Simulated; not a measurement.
## Te2Pd (layers cut from the bulk crystal): band gap by G0W0 on HSE06

The cell holds 3 atoms: 2 Te and 1 Pd. Its edges and angles: a = 3.973 Å, b = 3.973 Å, c = 28.800 Å, α = 90.0°, β = 90.0°, γ = 120.0°. It derives from Te2Pd. Vacuum lies along c.

```xyz
3
Lattice="3.9733 0.0000 0.0000 -1.9866 3.4410 0.0000 0.0000 0.0000 28.8000" Properties=species:S:1:pos:R:3
Te    1.9866    1.1470   13.0003
Pd    0.0000    0.0000   14.4000
Te    0.0000    2.2940   15.7997
```

- method: G0W0 on HSE06, plane waves, PAW (and 1 further level or step)
- program: unnamed code
- settings of one run: cutoff 420 eV, 6×6×1 k-mesh, default PAW, empty bands 217, screening cutoff 39 eV, screening contour deformation, QP bands (v2, c2)
- cost: 2 runs, 7.2 min in all on 4 threads of Arm Neoverse V1, shared host (the runs of this entry)
- notes: In doubt: masses and optical values from hybrid runs of this build are listed as unsure (in some of the runs), which bears on the screening that GW takes from such a start. Values taken over the cell’s volume include its vacuum. The structure was relaxed with PBE-D3(BJ). Limits: coarse mesh for a sheet; no spin polarisation; d states lean on the start; no spin-orbit coupling. Two runs of this series at another level, not shown as steps, test spin-orbit coupling. With spin-orbit coupling the gap by band count is closed; without it, 0.176 eV. The runs have no spin polarisation, and the cell holds Pd; whether a magnetic state lies lower is not shown here.
- HSE06 gap over mesh and listed points: 0.469 eV, from k = Γ to k = (0.233, 0.233, 0.000)
- G0W0@HSE06 gap over all 7 irreducible mesh points: 0.993 eV, from k = Γ to k = (0.000, 0.167, 0.000)
- GW settings: 6×6×1 mesh, 217 empty bands, screening to 39 eV
- known limits: finite bands, screening cutoff and k mesh; no spin-orbit coupling in G0W0; no spin polarisation; screening cutoff under 40 eV

Over all 7 irreducible mesh points the G0W0 gap is 0.993 eV, from k = Γ to k = (0.000, 0.167, 0.000). The HSE06 gap of this run on the mesh is 0.708 eV. The two states that bound the G0W0 gap lie that far apart at the start, so the correction of the gap is 0.993 − 0.708 = +0.285 eV. The valence state moves by −4.472 − (−4.814) = +0.342 eV and the conduction state by −3.478 − (−4.106) = +0.628 eV, on the run's own scale; how far single levels stand from their limit in bands is not shown.

[Paths, hosts, dates, memory and timing lines, banners, echoed tables and standing remarks are left out of the program output.]

[Logs are printed without paths, hosts, clocks, repeated set-up lines and the standing remarks that a program may print on its own settings, such as how far it seeks lower states.]

[Runs of the session that timed out or met a known fault of the program may be left out.]

[Cells called generated may have been cut or substituted from an entry of the Crystallography Open Database or the Materials Project.]

[Hosts, paths, dates, database ids (printed as entryN), source tags and the programs' standing remarks are cut or masked in the printed files.]
